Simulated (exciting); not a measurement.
# Electron–core-hole interaction in the F K spectrum of MgF2 (Sellaite), part 2 of 2

Wanted: the near-edge spectrum and the bound core excitons at the F K edge of MgF2 (Sellaite). The measurement to meet: F K-edge XANES, fluorescence yield on MgF2 powder, reported in Investigation of per- and polyfluoroalkyl substances (PFAS) in soils and sewage sludges by fluorine K-edge XANES spectroscopy and combustion ion chromatography (pmc:8989862, 2021), with broad white line at 691.5 eV and first feature above at 706.6 eV.

exciting sodium; X-ray absorption, core-level Bethe-Salpeter equation, exchange and statically screened direct term, Tamm-Dancoff, all-electron LAPW+lo PBEsol.

So far. Step 6 (Exchange alone): Maxima (height): 5.3 eV (0.41), 8.7 eV (0.85), 10.6 eV (0.58) and 14.7 eV (0.24). The spectrum differs from the independent-particle run by 2 % r.m.s. Step 7 (Direct term alone): Maxima (height): 0.2 eV (1.03), 1.3 eV (0.93), 4.7 eV (0.57), 8.4 eV (0.19) and 16.4 eV (0.25). The spectrum differs from the singlet run by 3 % r.m.s.

## Step 9: Ground state with other settings

Level of this step: all-electron LAPW+lo DFT, PBEsol, ZORA valence, Dirac core, self-consistent field (exciting).

In this try the input is made faulty on purpose, to show what that does.

Contents of input.xml:

```
<input>
  <title>MgF2</title>
  <structure speciespath="." autormt="false" epslat="1.0e-5">
    <crystal>
      <basevect>8.7399833248 0.0000000000 0.0000000000</basevect>
      <basevect>0.0000000000 8.7399833248 0.0000000000</basevect>
      <basevect>0.0000000000 0.0000000000 5.7674441313</basevect>
    </crystal>
    <species speciesfile="Mg.xml" rmt="2.106">
      <atom coord="0.5000000000 0.5000000000 0.5000000000"/>
      <atom coord="0.0000000000 0.0000000000 0.0000000000"/>
    </species>
    <species speciesfile="F.xml" rmt="1.527">
      <atom coord="0.8030000000 0.1970000000 0.5000000000"/>
      <atom coord="0.6970000000 0.6970000000 0.0000000000"/>
      <atom coord="0.1970000000 0.8030000000 0.5000000000"/>
      <atom coord="0.3030000000 0.3030000000 0.0000000000"/>
    </species>
  </structure>
  <groundstate do="fromscratch" xctype="GGA_PBE_SOL" ngridk="3 3 5" rgkmax="3.5" gmaxvr="14" nempty="8" swidth="0.001" maxscl="100" epsengy="1e-5"/>
</input>
```

Contents of SPECIES.xml, added lines:

```
<lo l="L">  <!-- L = 0, 1, 2 -->
  <wf matchingOrder="0" trialEnergy="0.1500" searchE="false"/>
  <wf matchingOrder="1" trialEnergy="0.1500" searchE="false"/>
  <wf matchingOrder="0" trialEnergy="0.9000" searchE="false"/>
</lo>
```

The run is started by

```sh
> OMP_NUM_THREADS=1 mpirun -n 4 exciting
```

Numbers of over 12 decimals in the logs are rounded to 6 here.

Output:

```text
EXCITING SODIUM started
********************************************************************************
* Ground-state run starting from atomic densities                              *
********************************************************************************
+ Starting initialization                                                      +
[... lattice and species ...]
 Spin treatment                             :    spin-unpolarised
 Number of Bravais lattice symmetries       :      16
[...]
+ Self-consistent loop stopped                                                 +
 STATE.OUT is written
********************************************************************************
* Groundstate module stopped                                                   *
********************************************************************************
 Total time spent (seconds)                 :        19.05
- CAUTION! Warnings have been written in file WARNING.OUT !                    -
| EXCITING SODIUM stopped                                                      =
[key lines of the parts left out:]
Total energy                               :      -797.07255791
Fermi energy                               :         0.09171550
```

The job ended after 21 s (4 MPI ranks of Arm Neoverse V2, shared host).

Against the second ground state the total energy moves by 7233 meV an atom and the gap by -0.39 eV.

## Step 10: A changed run

In this try the input is made faulty on purpose, to show what that does.

input.xml, as its differences from that of step 9:

```diff
@@ -19,3 +19,20 @@
   </structure>
-  <groundstate do="fromscratch" xctype="GGA_PBE_SOL" ngridk="3 3 5" rgkmax="3.5" gmaxvr="14" nempty="8" swidth="0.001" maxscl="100" epsengy="1e-5"/>
+  <groundstate do="skip" xctype="GGA_PBE_SOL" ngridk="3 3 5" rgkmax="3.5" gmaxvr="14" nempty="8" swidth="0.001" maxscl="100" epsengy="1e-5"/>
+  <xs xstype="BSE" ngridk="3 3 5" ngridq="3 3 5" vkloff="0.097 0.273 0.493" rgkmax="3.5" nempty="28" gqmax="3" lmaxapwwf="5" lmaxemat="2" broad="0.01654" tevout="true">
+    <energywindow intv="23.757 25.374" points="439"/>
+    <screening screentype="full" nempty="49"/>
+    <BSE xas="true" xasspecies="2" xasatom="1" xasedge="K" bsetype="singlet" nstlxas="1 24"/>
+    <qpointset>
+      <qpoint>0 0 0</qpoint>
+    </qpointset>
+    <plan>
+      <doonly task="xsgeneigvec"/>
+      <doonly task="writepmatxs"/>
+      <doonly task="scrgeneigvec"/>
+      <doonly task="scrwritepmat"/>
+      <doonly task="screen"/>
+      <doonly task="scrcoulint"/>
+      <doonly task="exccoulint"/>
+    </plan>
+  </xs>
 </input>
```

Contents of input.xml for the last start (plan only):

```
  <plan>
    <doonly task="bse"/>
  </plan>
```

The run is started by

```sh
> OMP_NUM_THREADS=1 mpirun -n 4 exciting
> OMP_NUM_THREADS=4 exciting
```

Output:

```text
| EXCITING SODIUM started for task xsgeneigvec ( 301)                          =
One-shot GS runs for BSE calculations
One-shot GS runs for k+qmt/2 grids
Info(xsgeneigvec): Generating eigenvectors for Q-point      1
Info(xsgeneigvec): Generation of eigenvectors finished
| EXCITING SODIUM started for task writepmatxs ( 320)                          =
Info(writepmatxs): Momentum matrix elements finished
| EXCITING SODIUM started for task scrgeneigvec ( 401)                         =
One-shot GS runs for BSE calculations
One-shot GS runs for k+qmt/2 grids
[...]
Info(setup_bse_block): Setting up RR part of hamiltonian
Info(setup_bse_block): Singlet spin state
Info(bse): Diagonalizing RR Hamiltonian (TDA)
Info(bse): Invoking Lapack routine ZHEEVR
      2160 eigen solutions found in the interval:
         i1=       1 i2=    2160
Info(bse): Writing excition energies and oscillator strengths to text file.
Info(makespectrum_dist): Making spectrum using formula for coupling with time reversed AR basis.
Info(makespectrum_dist): Using formalism for vanishing momentum transfer.
Info(writederived): Writing quantities derived from the macroscopic dielectric function.
Info(bselauncher): Spectrum finished for iqmt=  1
Info(bselauncher): All done for BSE type singlet
```

It took 5.7 min on 4 MPI ranks.

Wall time by task: xsgeneigvec 2.6 s, writepmatxs 4.4 s, scrgeneigvec 2.4 s, scrwritepmat 2.9 s, screen 64 s, scrcoulint 78 s, exccoulint 3 min, bse 5.2 s.

The input has a fault: the basis cutoff rgkmax is far too low. Against the singlet run the r.m.s. difference is 70 %. Moving the earlier curve by +2.4 eV leaves 8 %. The highest maximum lies at 2.7 eV (1.03), against 0.3 eV (1.00). The first bright state moves from -0.78 to 1.49 eV. The lowest bare transition of this run lies at 2.68 eV, against 0.41. A small basis shifts bands and core levels against each other.

| E (eV) | first run | this run |
| --- | --- | --- |
| -4.0 | 0.03 | 0.01 |
| -3.0 | 0.05 | 0.02 |
| -2.0 | 0.10 | 0.03 |
| -1.0 | 0.36 | 0.04 |
| 0.0 | 0.96 | 0.08 |
| 1.0 | 0.85 | 0.21 |
| 2.0 | 0.79 | 0.79 |
| 3.0 | 0.69 | 0.94 |
| 4.0 | 0.57 | 0.93 |
| 5.0 | 0.55 | 0.82 |
| 6.0 | 0.36 | 0.68 |
| 7.0 | 0.22 | 0.65 |
| 8.0 | 0.18 | 0.52 |
| 9.0 | 0.15 | 0.28 |
| 10.0 | 0.12 | 0.21 |
| 11.0 | 0.14 | 0.20 |
| 12.0 | 0.12 | 0.13 |
| 13.0 | 0.10 | 0.13 |
| 14.0 | 0.12 | 0.14 |
| 15.0 | 0.17 | 0.12 |
| 16.0 | 0.23 | 0.10 |
| 17.0 | 0.19 | 0.15 |
| 18.0 | 0.16 | 0.22 |

## Step 11: The levels of theory side by side

```
      level  curve passes 0.15 (eV)  highest maximum (eV)  its height
         IP                     2.8                   8.7        0.86
        RPA                     2.8                   8.7        0.85
direct only                    -1.6                   0.2        1.03
    singlet                    -1.6                   0.3        1.00
```

```csv
E (eV),IP,RPA,direct only,singlet
-4.0,0.01,0.01,0.03,0.03
-3.0,0.01,0.01,0.05,0.05
-2.0,0.01,0.01,0.10,0.10
-1.0,0.01,0.01,0.38,0.36
0.0,0.02,0.02,1.00,0.96
1.0,0.05,0.05,0.86,0.85
2.0,0.11,0.10,0.79,0.79
3.0,0.18,0.17,0.69,0.69
4.0,0.25,0.24,0.56,0.57
5.0,0.39,0.37,0.54,0.55
6.0,0.40,0.39,0.35,0.36
7.0,0.58,0.57,0.21,0.22
8.0,0.75,0.74,0.18,0.18
9.0,0.79,0.79,0.15,0.15
10.0,0.52,0.53,0.11,0.12
11.0,0.52,0.53,0.13,0.14
12.0,0.28,0.28,0.12,0.12
13.0,0.21,0.21,0.10,0.10
14.0,0.22,0.22,0.12,0.12
15.0,0.21,0.21,0.17,0.17
16.0,0.17,0.17,0.23,0.23
17.0,0.22,0.22,0.19,0.19
18.0,0.28,0.28,0.16,0.16
```

## Step 12: Against the measurement

The computed energies are raised by 35.0 eV, which puts the computed line on the measured broad white line. Each other feature is matched to a computed maximum within 0.8 eV or a fifth of its distance from that line, whichever is more; this matching is ours and leans towards agreement, and the line to align on was chosen with computed spectra in view. The paper's table may not list every feature of the spectrum.

| feature | measured (eV) | BSE (eV) | its height | difference (eV) |
| --- | --- | --- | --- | --- |
| broad white line | 691.5 | 691.5 | 1.00 | set |
| first feature above | 706.6 | 707.5 | 0.25 | 0.9 |

## Step 13: Summary of results

- absorber and edge: F K, atom 3
- surroundings: nearest neighbours 3 Mg at 1.98 Å (site symmetry m2m)
- first bright state: -0.78 eV from the Kohn–Sham onset, on this mesh
- highest maximum: 0.3 eV
- cost of the BSE run: 8.7 min on 4 MPI ranks of Arm Neoverse V2, shared host; the last task ran on as many threads

In words: Against pmc:8989862, the one separation that can be compared is off by 0.9 eV. The paper names no phase; the rutile type is assumed. Is a core exciton bound? Yes on this mesh: the first bright state (over 5 % of the brightest) lies at -0.78 eV from the Kohn–Sham onset and at -1.19 eV from the lowest bare transition of its own mesh; weaker or dark states reach down to -2.01 eV. Changing the half width (eV) from 0.45 to 1.35 alters the spectrum by 23 % r.m.s. Exchange alone changes the independent-particle spectrum by 1.8 % r.m.s. Leaving exchange out of the full kernel changes the spectrum by 3 % r.m.s. A mesh of 45 points doesn't converge binding energies, and fine structure above the first lines is partly noise of the mesh. The kernel cutoff is low for a compact core orbital, so the effect of exchange is a lower bound. The zero comes from the unshifted 3×3×5 ground-state mesh; it is exact only where the band minimum lies on that mesh. The Kohn–Sham onset, 656 eV, is no photon energy: the scale needs a rigid shift. No quasiparticle correction widens the gap or stretches the bands. Vibrations and energy-dependent lifetimes are left out. The structure is a published determination, not relaxed.

[Banner, clock and machine lines of the logs are left out without a mark of their own.]

[Logs are printed without paths, hosts, clocks, repeated set-up lines and the standing remarks that a program may print on its own settings, such as how far it seeks lower states.]

[Hosts, paths, dates, database ids (printed as entryN), source tags and the programs' standing remarks are cut or masked in the printed files.]
